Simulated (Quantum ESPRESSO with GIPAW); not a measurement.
# BaAl2Si2O8: from the crystal structure to its NMR spectrum

Aim: the magnetic shielding of every site in BaAl2Si2O8.

Program: Quantum ESPRESSO with GIPAW 8.0dev (patched build). Level of theory: DFT, PBEsol, plane-wave PAW (pslibrary 1.0.0 recipes), scalar-relativistic, GIPAW; a patched development version of the program. Results are calculated unless marked as measured.

## 1. The structure

It takes space group P-3 (No. 147, trigonal). The conventional cell has a = 5.345 Å, b = 5.345 Å, c = 7.963 Å, α = 90.00°, β = 90.00°, γ = 120.00°. Nearest to Ba lie 12 O at 2.85 to 3.47 Å. Nearest to Si lie 4 O at 1.60 to 1.65 Å. Al has 4 O at 1.72 to 1.78 Å nearest. Nearest to O lie 1 Si at 1.65 Å and 1 Al at 1.78 Å and 2 Ba at 2.85 to 3.47 Å. Nearest to O lie 1 Si at 1.60 Å and 1 Al at 1.72 Å. Farther neighbours and most contacts between anions are not listed.

The cell is a computed entry of the Materials Project; it need not be the form that is stable at ambient conditions.

A relaxation of the atoms beforehand (Quantum ESPRESSO with GIPAW) moved none by more than 0.003 Å.

## 2. Self-consistent run

First the ground state. The response equations take the occupied wavefunctions as exact, so conv_thr is set much tighter than for an energy. No empty states are asked for: the response is solved without them. The mesh has a spacing of 0.34 Å⁻¹ at most. The PAW files were made with ld1.x from the pslibrary 1.0.0 recipes, with GIPAW reconstruction switched on.

scf.in reads:

```
&control
  calculation = 'scf'
  prefix = 'x'
  outdir = './tmp/'
  pseudo_dir = './'
/
&system
  ibrav = 0
  nat = 13
  ntyp = 4
  ecutwfc = 55
  ecutrho = 330
  nbnd = 36
/
&electrons
  conv_thr = 1.0d-10
  mixing_beta = 0.7
  electron_maxstep = 100
/
ATOMIC_SPECIES
  Ba 137.327 Ba.pbesol-spn-kjpaw_psl.1.0.0-gipaw.UPF
  Si 28.085 Si.pbesol-n-kjpaw_psl.1.0.0-gipaw.UPF
  Al 26.982 Al.pbesol-n-kjpaw_psl.1.0.0-gipaw.UPF
  O 15.999 O.pbesol-n-kjpaw_psl.1.0.0-gipaw.UPF
CELL_PARAMETERS angstrom
  5.34500962 0.00000000 0.00000000
  -2.67250481 4.62891411 0.00000000
  0.00000000 0.00000000 7.96328900
ATOMIC_POSITIONS crystal
  Ba -0.00000000 -0.00000000 0.00000000
  Si 0.33333333 0.66666667 0.71372002
  Si 0.66666667 0.33333333 0.28627998
  Al 0.33333333 0.66666667 0.29702869
  Al 0.66666667 0.33333333 0.70297131
  O 0.98846589 0.42607051 0.20970798
  O 0.57392949 0.56239538 0.20970798
  O 0.43760462 0.01153411 0.20970798
  O 0.01153411 0.57392949 0.79029202
  O 0.42607051 0.43760462 0.79029202
  O 0.56239538 0.98846589 0.79029202
  O 0.33333333 0.66666667 0.51288322
  O 0.66666667 0.33333333 0.48711678
K_POINTS automatic
  4 4 3 0 0 0
```

Launch:

```sh
$ mpirun -np 4 pw.x -nk 4 -in scf.in > scf.out
```

The program printed:

```text
[...]
as large as its charge; the limit is 4.5
     Functions over the limit replaced by smooth ones with the moment of the charge, as mend_augmentation asks: 4
     This moves results (see INPUT_PW). Waves and levels in the save fit builds from 8.0dev_s219 on
     using ibrav=0 with symmetry is DISCOURAGED, use correct ibrav instead

     bravais-lattice index     =            0
     lattice parameter (alat)  =      10.1006  a.u.
     unit-cell volume          =    1329.5868 (a.u.)^3
     number of atoms/cell      =           13
     number of atomic types    =            4
     number of electrons       =        72.00
     number of Kohn-Sham states=           36
     kinetic-energy cutoff     =      55.0000  Ry
     charge density cutoff     =     330.0000  Ry
     scf convergence threshold =      1.0E-10
     mixing beta               =       0.7000
     number of iterations used =            8  plain     mixing
     Exchange-correlation= SLA-PW-PSX-PSC
                           (   1   4  10   8   0   0   0)
[...]
Ba               10.00   137.32700     Ba( 1.00)
     Si                4.00    28.08500     Si( 1.00)
     Al                3.00    26.98200     Al( 1.00)
     O                 6.00    15.99900     O ( 1.00)

      6 Sym. Ops., with inversion, found
[...]
number of k points=    10
[...]
Dense  grid:   134733 G-vectors     FFT dimensions: (  60,  60,  90)

     Smooth grid:    73217 G-vectors     FFT dimensions: (  48,  48,  72)

     Check: negative core charge=   -0.000002

     Initial potential from superposition of free atoms

     starting charge      71.9789, renormalised to      72.0000
     Starting wfcs are   53 randomized atomic wfcs

     Self-consistent Calculation

     iteration #  1     ecut=    55.00 Ry     beta= 0.70
     Davidson diagonalization with overlap
     ethr =  1.00E-02,  avg # of iterations =  2.0

     total energy              =    -926.27727562 Ry
     estimated scf accuracy    <       4.14600501 Ry

     iteration #  2     ecut=    55.00 Ry     beta= 0.70
     Davidson diagonalization with overlap
     ethr =  5.76E-03,  avg # of iterations =  6.7

     total energy              =    -928.66080375 Ry
     estimated scf accuracy    <       2.77357886 Ry

     iteration #  3     ecut=    55.00 Ry     beta= 0.70
     Davidson diagonalization with overlap
     ethr =  3.85E-03,  avg # of iterations =  1.9

     total energy              =    -928.43391747 Ry
     estimated scf accuracy    <       0.63160066 Ry

[...]
c_bands: 1 eigenvalues not converged on the other pools
[...]
total energy              =    -929.07293190 Ry
[...]
iteration # 38     ecut=    55.00 Ry     beta= 0.70
     Davidson diagonalization with overlap
     ethr =  1.45E-12,  avg # of iterations =  6.2

     total energy              =    -929.07293190 Ry
     estimated scf accuracy    <          2.0E-09 Ry

     iteration # 39     ecut=    55.00 Ry     beta= 0.70
     Davidson diagonalization with overlap
     ethr =  1.45E-12,  avg # of iterations =  5.6

     End of self-consistent calculation
     [one-electron energies left out]

!    total energy              =    -929.07293190 Ry
     total all-electron energy =    -19594.240424 Ry
     estimated scf accuracy    <          8.2E-12 Ry

     The total energy is the sum of the following terms:
     one-electron contribution =    -152.29843974 Ry
     hartree contribution      =     117.11191828 Ry
     xc contribution           =     -97.70130528 Ry
     ewald contribution        =    -217.68956485 Ry
     one-center paw contrib.   =    -578.49554032 Ry

     convergence has been achieved in  39 iterations
[...]
JOB DONE.
```

It took 3.2 min on 4 MPI ranks of Arm Neoverse V1, shared host; peak memory 1.2 GiB; 13 min of CPU time.

It converged in 39 cycles to an estimated accuracy of 8e-12 Ry, on 10 irreducible k-points.

## 3. Shieldings

The job finds the current that a weak uniform field induces (applied as a long wave, q_gipaw) and the field that this current makes at each nucleus. On atoms with p or d valence electrons much of the paramagnetic part arises close to the nucleus, where the PAW partial waves rebuild the true states. pawproj makes the reconstruction use the PAW data sets' own projectors.

nmr.in reads:

```
&inputgipaw
  job = 'nmr'
  prefix = 'x'
  tmp_dir = './tmp/'
  restart_mode = 'from_scratch'
  verbosity = 'low'
  q_gipaw = 0.01
  spline_ps = .true.
  conv_threshold = 1.0d-11
  use_nmr_macroscopic_shape = .false.
  pawproj(1) = .true.
  pawproj(2) = .true.
  pawproj(3) = .true.
  pawproj(4) = .true.
/
```

Launch:

```sh
$ mpirun -np 4 gipaw.x -in nmr.in > nmr.out
```

The program printed:

```text
[banner, memory and clock lines left out]
[a note of our patched build left out]

     Parallelizing q-star over 1 images

     IMPORTANT: XC functional enforced from input :
     Exchange-correlation= PBESOL
                           (   1   4  10   8   0   0   0)
     Any further DFT definition will be discarded
     Please, verify this is what you really want

     In Ba.pbesol-spn-kjpaw_psl.1.0.0-gipaw.UPF the largest augmentation function (projectors 4 and 5, L = 2) is 20.3 times
     as large as its charge; the limit is 4.5
     Functions over the limit replaced by smooth ones with the moment of the charge, as in the saved run: 4

     Check: negative core charge=   -0.000002
[...]
projs nearly linearly dependent: l=0  n1,n2= 1, 2  s=  0.99040722
[...]
WARNING: some symmetry operations do not permute x, y and z, so the susceptibility and the shape term are
     wrong: all shieldings move alike (in wurtzite BN nosym gave 13 and 6 ppm more at 3 and 6 points an axis).
     Run pw.x with nosym, and raise the mesh until the susceptibility stays

     alpha_pv=     49.8527 eV

     spline_ps is .false., expect some extrapolation errors

     q-space interpolation up to    66.00 Rydberg

     GIPAW job: nmr
     NMR macroscopic correction: no
[...]
Computing the magnetic susceptibility     isolve=0    ethr=  0.1000E-10
     Starting from scratch
     k-point #    1 of    10      pool #  1    cpu time:       2.5
[...]
End of magnetic susceptibility calculation

     f-sum rule (1st term):
           -71.0309          0.0003          0.0000
            -0.0003        -71.0309          0.0000
            -0.0000         -0.0000        -71.0300

     f-sum rule (2nd term):
            -1.0608         -0.0003          0.0000
             0.0003         -1.0608         -0.0000
             0.0000          0.0000         -1.0605

     f-sum rule (should be   -72.0876):
           -72.0917          0.0000          0.0000
            -0.0000        -72.0917         -0.0000
             0.0000          0.0000        -72.0905

[... susceptibilities left out ...]
     Contributions to the NMR chemical shifts: -------------------------------

     Macroscopic shape contribution in ppm:                    0.00
             0.0000          0.0000          0.0000
             0.0000          0.0000          0.0000
             0.0000          0.0000          0.0000

     Core contribution in ppm:

     Atom  1  Ba  pos: (  0.000000  0.000000  0.000000)  core sigma:        6128.20
     Atom  2  Si  pos: ( -0.000000  0.577350  1.063339)  core sigma:         836.91
     Atom  3  Si  pos: (  0.500000  0.288675  0.426516)  core sigma:         836.91
     Atom  4  Al  pos: ( -0.000000  0.577350  0.442530)  core sigma:         765.91
     Atom  5  Al  pos: (  0.500000  0.288675  1.047325)  core sigma:         765.91
     Atom  6  O   pos: (  0.775431  0.368988  0.312434)  core sigma:         270.50
     Atom  7  O   pos: (  0.292732  0.487049  0.312434)  core sigma:         270.50
     Atom  8  O   pos: (  0.431838  0.009989  0.312434)  core sigma:         270.50
     Atom  9  O   pos: ( -0.275431  0.497038  1.177420)  core sigma:         270.50
     Atom 10  O   pos: (  0.207268  0.378977  1.177420)  core sigma:         270.50
     Atom 11  O   pos: (  0.068162  0.856037  1.177420)  core sigma:         270.50
     Atom 12  O   pos: ( -0.000000  0.577350  0.764122)  core sigma:         270.50
     Atom 13  O   pos: (  0.500000  0.288675  0.725733)  core sigma:         270.50

     Bare contribution in ppm:

     Atom  1  Ba  pos: (  0.000000  0.000000  0.000000)  bare sigma:         107.36
[...]
Atom  2  Si  pos: ( -0.000000  0.577350  1.063339)  bare sigma:         -28.14
[...]
Atom  3  Si  pos: (  0.500000  0.288675  0.426516)  bare sigma:         -28.14
[...]
Atom  4  Al  pos: ( -0.000000  0.577350  0.442530)  bare sigma:         -18.43
[...]
Atom  5  Al  pos: (  0.500000  0.288675  1.047325)  bare sigma:         -18.43
[...]
Atom  6  O   pos: (  0.775431  0.368988  0.312434)  bare sigma:          49.32
[...]
Atom  7  O   pos: (  0.292732  0.487049  0.312434)  bare sigma:          49.32
[...]
Atom  8  O   pos: (  0.431838  0.009989  0.312434)  bare sigma:          49.32
[...]
Atom  9  O   pos: ( -0.275431  0.497038  1.177420)  bare sigma:          49.32
[...]
Atom 10  O   pos: (  0.207268  0.378977  1.177420)  bare sigma:          49.32
[...]
Atom 11  O   pos: (  0.068162  0.856037  1.177420)  bare sigma:          49.32
[...]
Atom 12  O   pos: ( -0.000000  0.577350  0.764122)  bare sigma:          57.40
[...]
Atom 13  O   pos: (  0.500000  0.288675  0.725733)  bare sigma:          57.40
[...]
Diamagnetic contribution in ppm:

     Atom  1  Ba  pos: (  0.000000  0.000000  0.000000)  dia sigma:         -38.33
[...]
Atom  2  Si  pos: ( -0.000000  0.577350  1.063339)  dia sigma:           1.87
[...]
Atom  7  O   pos: (  0.292732  0.487049  0.312434)  para sigma:          44.95
[...]
Atom  8  O   pos: (  0.431838  0.009989  0.312434)  para sigma:          44.95
[...]
Atom  9  O   pos: ( -0.275431  0.497038  1.177420)  para sigma:          44.95
[...]
Atom 10  O   pos: (  0.207268  0.378977  1.177420)  para sigma:          44.95
[...]
Atom 11  O   pos: (  0.068162  0.856037  1.177420)  para sigma:          44.95
[...]
Atom 12  O   pos: ( -0.000000  0.577350  0.764122)  para sigma:          64.02
[...]
Atom 13  O   pos: (  0.500000  0.288675  0.725733)  para sigma:          64.02
[...]
Paramagnetic US occ-occ contribution in ppm:

     Atom  1  Ba  pos: (  0.000000  0.000000  0.000000)  para_oo sigma:          -4.35
[...]
Atom  2  Si  pos: ( -0.000000  0.577350  1.063339)  para_oo sigma:          -3.26
[...]
Atom  3  Si  pos: (  0.500000  0.288675  0.426516)  para_oo sigma:          -3.26
[...]
Atom  4  Al  pos: ( -0.000000  0.577350  0.442530)  para_oo sigma:          -2.19
[...]
Atom  5  Al  pos: (  0.500000  0.288675  1.047325)  para_oo sigma:          -2.19
[...]
Atom  6  O   pos: (  0.775431  0.368988  0.312434)  para_oo sigma:          -1.28
[...]
Atom  7  O   pos: (  0.292732  0.487049  0.312434)  para_oo sigma:          -1.28
[...]
Atom  8  O   pos: (  0.431838  0.009989  0.312434)  para_oo sigma:          -1.28
[...]
Atom  9  O   pos: ( -0.275431  0.497038  1.177420)  para_oo sigma:          -1.28
[...]
Atom 10  O   pos: (  0.207268  0.378977  1.177420)  para_oo sigma:          -1.28
[...]
Atom 11  O   pos: (  0.068162  0.856037  1.177420)  para_oo sigma:          -1.28
[...]
Atom 12  O   pos: ( -0.000000  0.577350  0.764122)  para_oo sigma:          -1.69
[...]
Atom 13  O   pos: (  0.500000  0.288675  0.725733)  para_oo sigma:          -1.69
[...]
Paramagnetic US L_R Q_R contribution in ppm:

     Atom  1  Ba  pos: (  0.000000  0.000000  0.000000)  para_lq sigma:        2430.36
[...]
Atom  2  Si  pos: ( -0.000000  0.577350  1.063339)  para_lq sigma:           0.97
[...]
Atom  3  Si  pos: (  0.500000  0.288675  0.426516)  para_lq sigma:           0.97
[...]
Atom  4  Al  pos: ( -0.000000  0.577350  0.442530)  para_lq sigma:          -2.26
[...]
Atom  5  Al  pos: (  0.500000  0.288675  1.047325)  para_lq sigma:          -2.26
[...]
Atom  6  O   pos: (  0.775431  0.368988  0.312434)  para_lq sigma:        -205.72
[...]
Atom  7  O   pos: (  0.292732  0.487049  0.312434)  para_lq sigma:        -205.72
[...]
Atom  8  O   pos: (  0.431838  0.009989  0.312434)  para_lq sigma:        -205.72
[...]
Atom  9  O   pos: ( -0.275431  0.497038  1.177420)  para_lq sigma:        -205.72
[...]
Atom 10  O   pos: (  0.207268  0.378977  1.177420)  para_lq sigma:        -205.72
[...]
Atom 11  O   pos: (  0.068162  0.856037  1.177420)  para_lq sigma:        -205.72
[...]
Atom 12  O   pos: ( -0.000000  0.577350  0.764122)  para_lq sigma:        -206.74
[...]
Atom 13  O   pos: (  0.500000  0.288675  0.725733)  para_lq sigma:        -206.74
[...]
Total NMR chemical shifts in ppm: ---------------------------------------
     (adopting the Simpson convention for anisotropy and asymmetry)-----------

     Atom  1  Ba  pos: (  0.000000  0.000000  0.000000)  Total sigma:        5300.98
          5271.8469         -3.2775         -0.0000
             3.2775       5271.8469         -0.0000
            -0.0000         -0.0000       5359.2450

     Ba      1    anisotropy:     87.40    eta:    0.0000
[...]
Atom  2  Si  pos: ( -0.000000  0.577350  1.063339)  Total sigma:         405.53
           398.6492         -5.3016         -0.0000
             5.3016        398.6492          0.0000
            -0.0000          0.0000        419.3019

     Si      2    anisotropy:     20.65    eta:    0.0000
[...]
Atom  3  Si  pos: (  0.500000  0.288675  0.426516)  Total sigma:         405.53
[... its tensor is left out ...]
     Atom  4  Al  pos: ( -0.000000  0.577350  0.442530)  Total sigma:         491.03
           486.7301          4.7398          0.0000
            -4.7398        486.7301         -0.0000
             0.0000         -0.0000        499.6325

     Al      4    anisotropy:     12.90    eta:    0.0000
[...]
Atom  5  Al  pos: (  0.500000  0.288675  1.047325)  Total sigma:         491.03
[... its tensor is left out ...]
     Atom  6  O   pos: (  0.775431  0.368988  0.312434)  Total sigma:         175.83
           185.9084         -3.1714        -12.2225
            -3.0839        174.2279          5.5154
           -14.7775          7.7727        167.3580

     O       6    anisotropy:     28.36    eta:    0.7925
[...]
Atom  7  O   pos: (  0.292732  0.487049  0.312434)  Total sigma:         175.83
[... its tensor is left out ...]
     Atom  8  O   pos: (  0.431838  0.009989  0.312434)  Total sigma:         175.83
[... its tensor is left out ...]
     Atom  9  O   pos: ( -0.275431  0.497038  1.177420)  Total sigma:         175.83
[... its tensor is left out ...]
     Atom 10  O   pos: (  0.207268  0.378977  1.177420)  Total sigma:         175.83
[... its tensor is left out ...]
     Atom 11  O   pos: (  0.068162  0.856037  1.177420)  Total sigma:         175.83
[... its tensor is left out ...]
     Atom 12  O   pos: ( -0.000000  0.577350  0.764122)  Total sigma:         201.88
           181.5153          0.7244          0.0000
            -0.7244        181.5153         -0.0000
             0.0000         -0.0000        242.6075

     O      12    anisotropy:     61.09    eta:    0.0000
[...]
Atom 13  O   pos: (  0.500000  0.288675  0.725733)  Total sigma:         201.88
[... its tensor is left out ...]
```

The job ended after 12 min (4 MPI ranks; peak memory 0.71 GiB; 49 min of CPU time).

(Part 1 of 2 ends here.)

[Banner, clock, file and message-heading lines were taken out of the pw.x and gipaw.x logs.]

[Logs are printed without paths, hosts, clocks, repeated set-up lines and the standing remarks that a program may print on its own settings, such as how far it seeks lower states.]

[Hosts, paths, dates, database ids (printed as entryN), source tags and the programs' standing remarks are cut or masked in the printed files.]

[Where no reference line passes its bar on scatter, no shift is given, so a measured shift of this compound may stand uncompared.]
